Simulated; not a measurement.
## Angle-resolved view of monolayer SnO

Aim: the bands that angle-resolved photoemission would see on monolayer SnO, and the vacuum level.

Calculated with an electronic-structure code; DFT, PBEsol, plane-wave PAW, default files, scalar-relativistic, in the first sound run; inputs show where later runs differ.

Most raw output is cut from this account.

### Step 1. Starting point

The cell holds 4 atoms: 2 Sn and 2 O. Cell: a = 3.799 Å, b = 3.799 Å, c = 17.736 Å, α = 90.0°, β = 90.0°, γ = 82.3°. It derives from SnO. How the cell was made: sheets cut from a layered crystal; 1 sheet. Regions: L1, 1 atom (1 Sn); L2, 2 atoms (2 O); L3, 1 atom (1 Sn). Vacuum lies along c.

### Step 2. Relaxation

The cut or typed positions aren't at rest, and spectra shift with geometry, so the relaxation comes first. A dispersion term is on.

input.yaml reads:

```yaml
crystal:
  lattice:
    - [3.798631332, 0.0, 0.0]
    - [0.507972433, 3.764513781, 0.0]
    - [0.0, 0.0, 17.73552]
  atoms:
    - { symbol: Sn, position: [0.0, 0.0, 0.577119814] }
    - { symbol: O, position: [0.93, 0.57, 0.501880971] }
    - { symbol: O, position: [0.57, 0.93, 0.501880971] }
    - { symbol: Sn, position: [0.559, 0.559, 0.422880186] }
kpoints:
  mp_grid: { grid: [6, 6, 1] }
scf:
  occupations: { method: fermi_dirac, width: 0.02 }
  n_extra_bands: 8
hamiltonian:
  xc: pbesol
  pseudopotentials: { kind: paw }
  dispersion: d3bj
output:
  forces: true
  write_potential: true
  volumetric_format: []
relax:
  f_tol: 0.03
  max_steps: 45
```

Run with:

```
> dft run input.yaml --threads 4 --pin off --max-ram 10240MiB --backend cpu --events-out ev --progress --plain --runs-dir out
```

Run time: 11 s. Hardware: 4 threads of Arm Neoverse V1, shared host; peak memory 0.51 GiB; 40 s of CPU time.

Relaxation path:

| step | energy less that of the first step (eV) | largest force component (eV/Å) |
| --- | --- | --- |
| 1 | 0.0000 | 7.0147 |
| 2 | -2.8122 | 2.8375 |
| 3 | -3.4425 | 0.7823 |
| 4 | -3.5092 | 0.0155 |
| 5 | -3.5092 | 0.0157 |

The run keeps the 2 symmetry operations that it works with, so distortions that break them were not tested.

The atoms that moved most (Å):

| atom | dx | dy | dz | length |
| --- | --- | --- | --- | --- |
| O2 | 0.292 | -0.210 | -0.017 | 0.360 |
| O3 | -0.169 | 0.318 | -0.017 | 0.360 |
| Sn4 | -0.188 | -0.165 | 0.214 | 0.329 |
| Sn1 | 0.065 | 0.056 | -0.180 | 0.200 |

The relaxed structure:

```xyz
4
Lattice="3.7986 0.0000 0.0000 0.5080 3.7645 0.0000 0.0000 0.0000 17.7355" Properties=species:S:1:pos:R:3
Sn    0.0646    0.0565   10.0550
O     4.1146    1.9361    8.8842
O     2.4689    3.8187    8.8842
Sn    2.2192    1.9399    7.7144
```

Numbers from this step:

```
free energy                                                         : -13021.2220 eV
Fermi energy                                                        : -0.2142 eV
symmetry operations                                                 : 2
gap on the k-mesh                                                   : 2.538 eV
ionisation potential, upper face                                    : 5.408 eV
upper vacuum level less the lowest empty level (Kohn–Sham affinity) : 2.869 eV
ionisation potential, lower face                                    : 5.408 eV
```

The relaxation ends 877 meV an atom lower, with a largest force component of 0.016 eV/Å.

### Step 3. Bands by layer

The main run: bands along the zone's path, the projected DOS and the planar potential.

input.yaml reads:

```yaml
crystal:
  lattice:
    - [3.7986313322, 0.0, 0.0]
    - [0.507972433, 3.7645137808, 0.0]
    - [0.0, 0.0, 17.73552]
  atoms:
    - { symbol: Sn, position: [0.0150038108, 0.0150038108, 0.5669429412] }
    - { symbol: O, position: [1.0144012226, 0.5142943288, 0.5009255109] }
    - { symbol: O, position: [0.5142943288, 1.0144012226, 0.5009255109] }
    - { symbol: Sn, position: [0.5153006378, 0.5153006378, 0.4349679789] }
kpoints:
  mp_grid: { grid: [8, 8, 1] }
scf:
  occupations: { method: fermi_dirac, width: 0.02 }
  n_extra_bands: 8
hamiltonian:
  xc: pbesol
  pseudopotentials: { kind: paw }
output:
  forces: true
  write_potential: true
  volumetric_format: []
  efg: { contact_densities: true }
  dos:
    projected: true
    de: 0.05
    e_range: [-30, 12]
    method: { smearing: { sigma: 0.12, scheme: gaussian } }
  eigenstates:
    kpoints:
      - [0.5, 0.0, 0.0]
      - [0.45833333, 0.0, 0.0]
      - [0.41666667, 0.0, 0.0]
      - [0.375, 0.0, 0.0]
      - [0.33333333, 0.0, 0.0]
      - [0.29166667, 0.0, 0.0]
      # [... 38 more points ...]
      - [0.05555556, -0.05555556, 0.0]
      - [0.02777778, -0.02777778, 0.0]
    e_range: [-8.0, 6.0]
    unfold:
      supercell_matrix: [[1, 0, 0], [0, 1, 0], [0, 0, 1]]
      layers:
        axis: 3
        edges: [0.209432, 0.451457, 0.467125, 0.534786, 0.549613, 0.792479]
```

It took 15 s on 4 threads; peak memory 0.63 GiB; 54 s of CPU time.

This step gave:

```yaml
free_energy: -13020.7798 eV
fermi_energy: -0.1628 eV
gap_on_the_k_mesh: 2.579 eV
zero_of_energy: valence-band maximum
share_of_occupied_states_in_no_projected_shell: 0.0032 of the occupied states in the window
ionisation_potential_upper_face: 5.365 eV
upper_vacuum_level_less_the_lowest_empty_level_kohn_sham_affinity: 2.870 eV
ionisation_potential_lower_face: 5.365 eV
gap_on_the_path: 2.495 eV
```

A(k,E), total over k along the path and E. Zero: valence-band maximum.

Ten even steps from '0' (0.02 eV⁻¹) to '9' (4.43 eV⁻¹), each cell a mean:
```
112765332146523113310212499333
553267667987454333310143366766
013211444342543333355424400145
000322000016542000000135541200
002573000053222200000220037200
554104544510002454443100121453
100000122000000012223322100012
000000000000000000000000000000
000000000000000000000000000000
000000000000000000000000000000
000000000000000000000011111000
233222333333454345543321112233
331012333322224653344100000133
002220000000132013444643223200
000111233223200221011253333233
013454333443112000000002112333
533100000000353100000001531000
652000232102200233332232132333
234454212531000123334420034211
001555555342223100000013533455
012000000013200000000002000000
520000000000200000000020000000
```
Columns: k along the path (Å⁻¹) from 0 to 3.19 (not evenly spaced); rows upwards: E (eV) from -6.42 to 6.37.

A(k,E), top over k along the path and E. Zero: valence-band maximum.

Ten even steps from '_' (0.00 eV⁻¹) to '@' (1.41 eV⁻¹), each cell a mean:
```
..__..******--==--..====--::::..::====..__::..::--%%@@==--==
==--::..==++++++##@@####==++==--------::__..======##======++
__..::::....====----==::**============**##++--==++____..====
______::::--________..**++==::____________::==**++--..--____
____::****::________--::::----::__________----____::**..____
****++..__::--::::--..____..--++**++++++==::____::--..----::
....__________::..______________::--------------::______..::
____________________________________________________________
____________________________________________________________
____________________________________________________________
____________________________________________..........______
::--::::::::::::::::::::::::::__..----------::........::::::
----..______________________--**++------::..________________
____....________________..--::____......::------::....______
____________________..::::______________________..__________
______..::....____..::..____________________________________
..__..__________________......__________________....________
::..________::----____________..................____..------
__......::::..__..::..__________........::::..____::::..____
______::..........__::..__....________________::--..........
__....________________..______________________..____________
--..____________________..__________________..______________
```
Columns: k along the path (Å⁻¹) from 0 to 3.19 (not evenly spaced); rows upwards: E (eV) from -6.42 to 6.37.

A(k,E), middle over k along the path and E. Zero: valence-band maximum.

Values in eV⁻¹, 12 rows by 16 columns, each cell a mean:
```
0.69 0.31 0.37 0.22 0.19 0.32 0.42 0.47 0.19 0.18 0.08 0.28 0.39 0.52 0.34 0.19
0.13 0.53 0.17 0.15 0.15 0.18 0.60 0.35 0.23 0.24 0.31 0.32 0.55 0.37 0.09 0.15
0.10 0.34 0.77 0.34 0.19 0.69 0.28 0.18 0.15 0.05 0.05 0.12 0.08 0.44 0.70 0.20
0.27 0.07 0.05 0.48 0.63 0.10 0.02 0.03 0.10 0.18 0.19 0.12 0.10 0.07 0.16 0.62
0.02 0.02 0.02 0.03 0.03 0.02 0.02 0.02 0.02 0.02 0.02 0.02 0.02 0.02 0.02 0.03
0.03 0.07 0.10 0.09 0.09 0.09 0.07 0.06 0.06 0.07 0.05 0.07 0.16 0.17 0.12 0.09
0.53 0.33 0.42 0.90 0.98 1.00 1.03 1.05 1.11 1.02 1.00 0.36 0.18 0.19 0.34 0.93
0.08 0.41 0.59 0.34 0.32 0.17 0.29 0.25 0.60 0.90 0.94 1.57 0.99 0.74 0.73 0.40
0.57 0.97 1.05 1.07 1.04 0.89 0.57 0.80 0.31 0.07 0.07 0.12 0.81 0.84 1.14 1.09
1.75 0.77 0.20 0.29 0.27 0.34 0.71 0.44 0.49 0.56 0.62 0.59 0.53 0.96 0.39 0.23
0.25 1.00 1.55 1.31 1.30 1.36 0.51 0.44 0.40 0.34 0.28 0.32 0.62 0.84 1.19 1.30
0.68 0.24 0.06 0.08 0.09 0.14 0.59 0.04 0.02 0.01 0.01 0.23 0.39 0.09 0.07 0.08
```
Columns: k along the path (Å⁻¹) from 0 to 3.19 (not evenly spaced); rows upwards: E (eV) from -6.42 to 6.37.

Peaks of A(k,E) at the labelled points: for each region the eleven nearest the zero at most, each over 6 % of that point's highest, and the highest may be left out; weight and spread sum the levels within three half widths or 0.3 eV, so near peaks share levels. Peaks of the spectral function, the first 40 of 108 rows:

| point | weight on | E (eV) | A (1/eV) | weight near the peak | rms spread of levels (eV) |
| --- | --- | --- | --- | --- | --- |
| S | total | -6.28 | 6.345 | 2 | 0.001 |
| S | total | -4.02 | 6.509 | 2 | 0.001 |
| S | total | -3.36 | 6.514 | 2 | 0.001 |
| S | total | -0.64 | 6.369 | 2 | 0.003 |
| S | total | 3.02 | 6.34 | 2 | 0.003 |
| S | total | 5.72 | 6.374 | 2 | 0.002 |
| S | top | -6.28 | 1.141 | 0.36 | 0.001 |
| S | top | -4.02 | 0.817 | 0.254 | 0.001 |
| S | top | -3.36 | 0.363 | 0.107 | 0.001 |
| S | top | -0.64 | 2.014 | 0.635 | 0.001 |
| S | top | 3 | 2.384 | 0.754 | 0.001 |
| S | top | 5.72 | 1.438 | 0.45 | 0.001 |
| S | middle | -6.28 | 3.285 | 1.035 | 0.001 |
| S | middle | -4.02 | 3.986 | 1.217 | 0.001 |
| S | middle | -3.36 | 5.257 | 1.626 | 0.001 |
| S | middle | -0.64 | 2.07 | 0.648 | 0.003 |
| S | middle | 3.02 | 1.275 | 0.401 | 0.003 |
| S | middle | 5.72 | 2.962 | 0.934 | 0.002 |
| Γ | total | -5.08 | 3.569 | 2 | 0.143 |
| Γ | total | -4.8 | 3.59 | 2 | 0.143 |
| Γ | total | -3.9 | 3.274 | 1 | 0 |
| Γ | total | -2.7 | 3.351 | 1 | 0 |
| Γ | total | -2.2 | 3.333 | 1 | 0 |
| Γ | total | -0.84 | 3.271 | 1 | 0 |
| Γ | total | -0.18 | 3.282 | 1 | 0 |
| Γ | total | 2.82 | 3.637 | 2 | 0.129 |
| Γ | total | 3.06 | 3.629 | 2 | 0.129 |
| Γ | total | 5.24 | 7.039 | 3 | 0.073 |
| Γ | total | 5.96 | 3.521 | 1 | 0 |
| Γ | top | -5.08 | 0.22 | 0.125 | 0.143 |
| Γ | top | -4.8 | 0.25 | 0.125 | 0.143 |
| Γ | top | -3.9 | 1.269 | 0.398 | 0 |
| Γ | top | -2.7 | 0.136 | 0.036 | 0 |
| Γ | top | -2.2 | 0.274 | 0.082 | 0 |
| Γ | top | -0.18 | 0.904 | 0.282 | 0 |
| Γ | top | 2.82 | 0.885 | 0.432 | 0.127 |
| Γ | top | 3.06 | 0.688 | 0.432 | 0.127 |
| Γ | top | 5.26 | 1.956 | 0.788 | 0.065 |
| Γ | top | 5.96 | 1.334 | 0.392 | 0 |
| Γ | middle | -5.08 | 2.819 | 1.574 | 0.143 |

The DOS has structure finer than the step of the table below, so its rows give means over 2 eV, whole bins alone (the curve runs from -22.5 to 6.11 eV). Peaks (eV: height): total -20.2: 61.8; O 2p -4.8: 2.37, -4.5: 2.11, -4.0: 2.30, -2.4: 2.57; Sn 5s -7.1: 2.12, -6.3: 0.825, -5.6: 0.613, -0.2: 1.07; Sn 5p 3.1: 2.41, 4.1: 1.68, 5.4: 3.09, 5.8: 2.42; O 2s -20.6: 1.37, -17.4: 1.81, -16.9: 1.80, -16.5: 1.37.

DOS against E, zero at the valence-band maximum; means over each step; values in states/eV/cell:

| E (eV) | total | O 2p | Sn 5s | Sn 5p | O 2s | Sn 4d |
| --- | --- | --- | --- | --- | --- | --- |
| -20 | 10.0 | 0.0322 | 0.00931 | 0.0324 | 0.211 | 9.72 |
| -18 | 1.25 | 0.00758 | 0.0752 | 0.174 | 0.831 | 0.157 |
| -16 | 0.747 | 0.00265 | 0.00527 | 0.0511 | 0.597 | 0.0897 |
| -14 | 0 | 0 | 0 | 0 | 0 | 0 |
| -12 | 0 | 0 | 0 | 0 | 0 | 0 |
| -10 | 0 | 0 | 0 | 0 | 0 | 0 |
| -8 | 0.833 | 0.412 | 0.384 | 0.0236 | 0.00902 | 0.00268 |
| -6 | 1.20 | 0.643 | 0.417 | 0.0835 | 0.0499 | 0.00441 |
| -4 | 2.40 | 1.70 | 0.183 | 0.425 | 0.0515 | 0.0132 |
| -2 | 2.02 | 1.41 | 0.228 | 0.321 | 0.0235 | 0.00852 |
| 0 | 1.55 | 0.755 | 0.374 | 0.405 | 0.00261 | 0.00166 |
| 2 | 0.388 | 0.0306 | 0.0145 | 0.286 | 0.0341 | 2.7e-4 |
| 4 | 2.16 | 0.283 | 0.133 | 1.42 | 0.123 | 0.00210 |

Sums over each group's atoms; a table of it gives point samples, which can step over narrow peaks. DOS of the group against E, zero at the valence-band maximum; 7 of 8 lines; values in states/eV:

| E (eV) | layer 2: O 2p | layer 1: Sn 5s | layer 3: Sn 5s | layer 1: Sn 5p | layer 3: Sn 5p | layer 2: O 2s | layer 3: Sn 4d |
| --- | --- | --- | --- | --- | --- | --- | --- |
| -22 | 0 | 0 | 0 | 0 | 0 | 0 | 0 |
| -21 | 1.9e-4 | 1.6e-4 | 1.7e-4 | 0.00197 | 0.00197 | 0.0345 | 0.126 |
| -20 | 0.0426 | 8.2e-4 | 8.1e-4 | 0.00258 | 0.00253 | 0.00759 | 8.91 |
| -19 | 2.8e-4 | 0.0133 | 0.0134 | 0.0120 | 0.0120 | 0.113 | 0.00463 |
| -18 | 0.00810 | 0.0367 | 0.0368 | 0.0780 | 0.0781 | 0.664 | 0.0689 |
| -17 | 0.00986 | 0.0141 | 0.0141 | 0.111 | 0.111 | 1.51 | 0.131 |
| -16 | 1.6e-4 | 3.1e-5 | 3.1e-5 | 0.00115 | 0.00116 | 0.195 | 0.0125 |
| -15 | 0 | 0 | 0 | 0 | 0 | 0 | 0 |
| -14 | 0 | 0 | 0 | 0 | 0 | 0 | 0 |
| -13 | 0 | 0 | 0 | 0 | 0 | 0 | 0 |
| -12 | 0 | 0 | 0 | 0 | 0 | 0 | 0 |
| -11 | 0 | 0 | 0 | 0 | 0 | 0 | 0 |
| -10 | 0 | 0 | 0 | 0 | 0 | 0 | 0 |
| -9 | 0 | 0 | 0 | 0 | 0 | 0 | 0 |
| -8 | 0.318 | 0.130 | 0.130 | 0.0164 | 0.0165 | 0.00412 | 9.8e-4 |
| -7 | 1.55 | 0.789 | 0.787 | 0.0305 | 0.0305 | 0.0474 | 0.00470 |
| -6 | 0.250 | 0.103 | 0.102 | 0.00247 | 0.00247 | 0.0348 | 5.8e-4 |
| -5 | 1.75 | 0.0826 | 0.0829 | 0.278 | 0.278 | 0.0384 | 0.00900 |
| -4 | 2.07 | 0.169 | 0.169 | 0.265 | 0.265 | 0.0809 | 0.00778 |
| -3 | 1.49 | 0.00503 | 0.00502 | 0.105 | 0.105 | 0.0255 | 0.00550 |
| -2 | 1.10 | 0.0714 | 0.0711 | 0.103 | 0.103 | 0.0258 | 0.00345 |
| -1 | 1.24 | 0.276 | 0.270 | 0.266 | 0.261 | 0.00666 | 0.00154 |
| 0 | 0.849 | 0.259 | 0.261 | 0.332 | 0.333 | 5.3e-4 | 7.0e-4 |
| 1 | 0 | 0 | 0 | 0 | 0 | 0 | 0 |
| 2 | 0 | 0 | 0 | 5.2e-6 | 5.2e-6 | 0 | 0 |
| 3 | 0.318 | 0.0454 | 0.0455 | 1.07 | 1.05 | 0.258 | 0.00135 |
| 4 | 0.271 | 0.104 | 0.104 | 0.598 | 0.593 | 0.0727 | 8.6e-4 |
| 5 | 0.425 | 0.0495 | 0.0491 | 0.865 | 0.859 | 0.0704 | 0.00125 |

Simulated valence spectra by photon energy, shown to 13 eV, since a deeper line would dwarf them at some energies; the 100 % can be that line's tail at the edge; this run's widths, added to any smearing of the DOS itself: Gaussian 0.3 eV, Lorentzian 0.1 eV plus 0.03 an eV of depth. Intensity against binding energy, zero at the valence-band maximum; values in % of the maximum within 13 eV:

| binding energy (eV) | 21.2 eV | 100 eV | 250 eV | 1486.7 eV | 9251.7 eV |
| --- | --- | --- | --- | --- | --- |
| -1.0 | 1.64 | 1.81 | 2.30 | 3.40 | 1.54 |
| -0.5 | 3.72 | 3.66 | 4.46 | 5.91 | 3.77 |
| 0.0 | 49.4 | 43.1 | 51.5 | 65.0 | 58.6 |
| 0.5 | 82.5 | 75.8 | 86.0 | 92.6 | 85.1 |
| 1.0 | 74.0 | 69.5 | 76.6 | 74.1 | 66.2 |
| 1.5 | 59.4 | 56.4 | 61.1 | 52.8 | 42.8 |
| 2.0 | 67.2 | 66.8 | 65.6 | 33.9 | 20.8 |
| 2.5 | 97.5 | 97.3 | 92.1 | 37.1 | 18.3 |
| 3.0 | 81.4 | 80.5 | 75.5 | 28.7 | 10.7 |
| 3.5 | 85.1 | 82.7 | 78.7 | 34.5 | 14.8 |
| 4.0 | 92.9 | 91.7 | 94.4 | 58.4 | 36.7 |
| 4.5 | 91.8 | 89.8 | 93.0 | 60.1 | 37.3 |
| 5.0 | 82.7 | 81.0 | 84.7 | 57.4 | 35.9 |
| 5.5 | 33.3 | 37.9 | 46.9 | 44.3 | 36.0 |
| 6.0 | 21.0 | 25.9 | 34.3 | 37.3 | 33.1 |
| 6.5 | 28.9 | 35.5 | 46.6 | 53.1 | 51.6 |
| 7.0 | 51.5 | 60.9 | 77.3 | 92.0 | 97.8 |
| 7.5 | 29.4 | 34.3 | 42.9 | 51.3 | 51.7 |
| 8.0 | 14.4 | 16.9 | 21.3 | 26.9 | 23.8 |
| 8.5 | 4.88 | 6.32 | 8.61 | 13.2 | 8.14 |
| 9.0 | 1.86 | 3.06 | 4.82 | 9.38 | 3.37 |
| 9.5 | 1.15 | 2.37 | 4.12 | 9.04 | 2.32 |
| 10.0 | 0.818 | 2.13 | 3.98 | 9.37 | 1.92 |
| 10.5 | 0.626 | 2.07 | 4.08 | 10.0 | 1.75 |
| 11.0 | 0.501 | 2.11 | 4.34 | 11.0 | 1.70 |
| 11.5 | - | 2.23 | 4.75 | 12.2 | 1.74 |
| 12.0 | - | 2.42 | 5.31 | 13.7 | 1.84 |
| 12.5 | - | 2.71 | 6.07 | 15.6 | 2.01 |

Maxima picked by a test of local sharpness, so broad peaks and shoulders can be missing; peaks within 0.45 eV of a curve's cut are left out. Valence peaks, by row:

| photon energy (eV) | binding energy (eV) | height (% of the maximum within 13 eV) | main shell | its share (%) |
| --- | --- | --- | --- | --- |
| 21.2 | 7.068 | 52.71 | O 2p | 98.28 |
| 21.2 | 4.718 | 95.52 | O 2p | 90.13 |
| 21.2 | 4.068 | 94.08 | O 2p | 90.97 |
| 21.2 | 3.468 | 85.46 | O 2p | 92.98 |
| 21.2 | 2.418 | 100 | O 2p | 95.55 |
| 21.2 | 0.7179 | 89.92 | O 2p | 87.07 |
| 100 | 20.22 | 606.2 | Sn 4d | 97.39 |
| 100 | 17.07 | 81.49 | O 2s | 77.33 |
| 100 | 7.068 | 62.04 | O 2p | 84.13 |
| 100 | 4.718 | 94.44 | O 2p | 91.85 |
| 100 | 4.068 | 93 | O 2p | 92.71 |
| 100 | 3.468 | 83.12 | O 2p | 96.31 |
| 100 | 2.418 | 100 | O 2p | 96.26 |
| 100 | 0.7179 | 84.69 | O 2p | 93.14 |
| 250 | 20.22 | 1375 | Sn 4d | 97.26 |
| 250 | 17.07 | 209.3 | O 2s | 79.62 |
| 250 | 7.068 | 78.47 | O 2p | 57.04 |
| 250 | 4.718 | 100 | O 2p | 74.39 |
| 250 | 4.068 | 96.57 | O 2p | 76.57 |
| 250 | 3.468 | 78.95 | O 2p | 86.97 |
| 250 | 2.418 | 94.58 | O 2p | 87.29 |
| 250 | 0.6679 | 91.95 | O 2p | 73.05 |
| 1487 | 20.22 | 4977 | Sn 4d | 99.38 |
| 1487 | 17.32 | 296.2 | Sn 4d | 53.96 |
| 1487 | 7.068 | 93.76 | Sn 5s | 81.59 |
| 1487 | 4.768 | 68.9 | Sn 5s | 34.72 |
| 1487 | 4.118 | 62.48 | Sn 5s | 34.6 |
| 1487 | 2.418 | 37.92 | Sn 5p | 25.96 |
| 1487 | 1.168 | 76.3 | Sn 5s | 55.47 |
| 1487 | 0.2179 | 100 | Sn 5s | 56.2 |
| 9252 | 20.22 | 461.3 | Sn 4d | 98.12 |
| 9252 | 17.27 | 51.73 | O 2s | 55.39 |
| 9252 | 7.068 | 100 | Sn 5s | 97.18 |
| 9252 | 5.518 | 36.29 | Sn 5s | 87.39 |
| 9252 | 4.768 | 44.9 | Sn 5s | 67.68 |
| 9252 | 4.118 | 40.62 | Sn 5s | 67.62 |
| 9252 | 1.168 | 68.08 | Sn 5s | 78.95 |
| 9252 | 0.2179 | 91.8 | Sn 5s | 77.79 |

From the valence-band maximum. Planar mean, electrostatic potential against z:

| z (Å) | planar mean, electrostatic potential (eV) |
| --- | --- |
| 0.0 | 5.36 |
| 0.5 | 5.36 |
| 1.0 | 5.37 |
| 1.5 | 5.37 |
| 2.0 | 5.37 |
| 2.5 | 5.37 |
| 3.0 | 5.37 |
| 3.5 | 5.37 |
| 4.0 | 5.36 |
| 4.5 | 5.36 |
| 5.0 | 5.33 |
| 5.5 | 5.22 |
| 6.0 | 4.83 |
| 6.5 | 3.49 |
| 7.0 | -0.341 |
| 7.5 | -0.175 |
| 8.0 | -0.673 |
| 8.5 | -5.72 |
| 9.0 | -7.26 |
| 9.5 | -3.06 |
| 10.0 | 0.241 |
| 10.5 | -1.02 |
| 11.0 | 1.57 |
| 11.5 | 4.30 |
| 12.0 | 5.07 |
| 12.5 | 5.28 |
| 13.0 | 5.34 |
| 13.5 | 5.36 |
| 14.0 | 5.36 |
| 14.5 | 5.36 |
| 15.0 | 5.36 |
| 15.5 | 5.36 |
| 16.0 | 5.36 |
| 16.5 | 5.36 |
| 17.0 | 5.36 |
| 17.5 | 5.36 |

(Part 1 of 2 ends here.)

[Logs are printed without paths, hosts, clocks, repeated set-up lines and the standing remarks that a program may print on its own settings, such as how far it seeks lower states.]

[Hosts, paths, dates, database ids (printed as entryN), source tags and the programs' standing remarks are cut or masked in the printed files.]

[Maps of the electrostatic potential energy from the program leave out the sawtooth potential of an applied field or a dipole correction, so their vacuum need not be flat; work functions include it.]
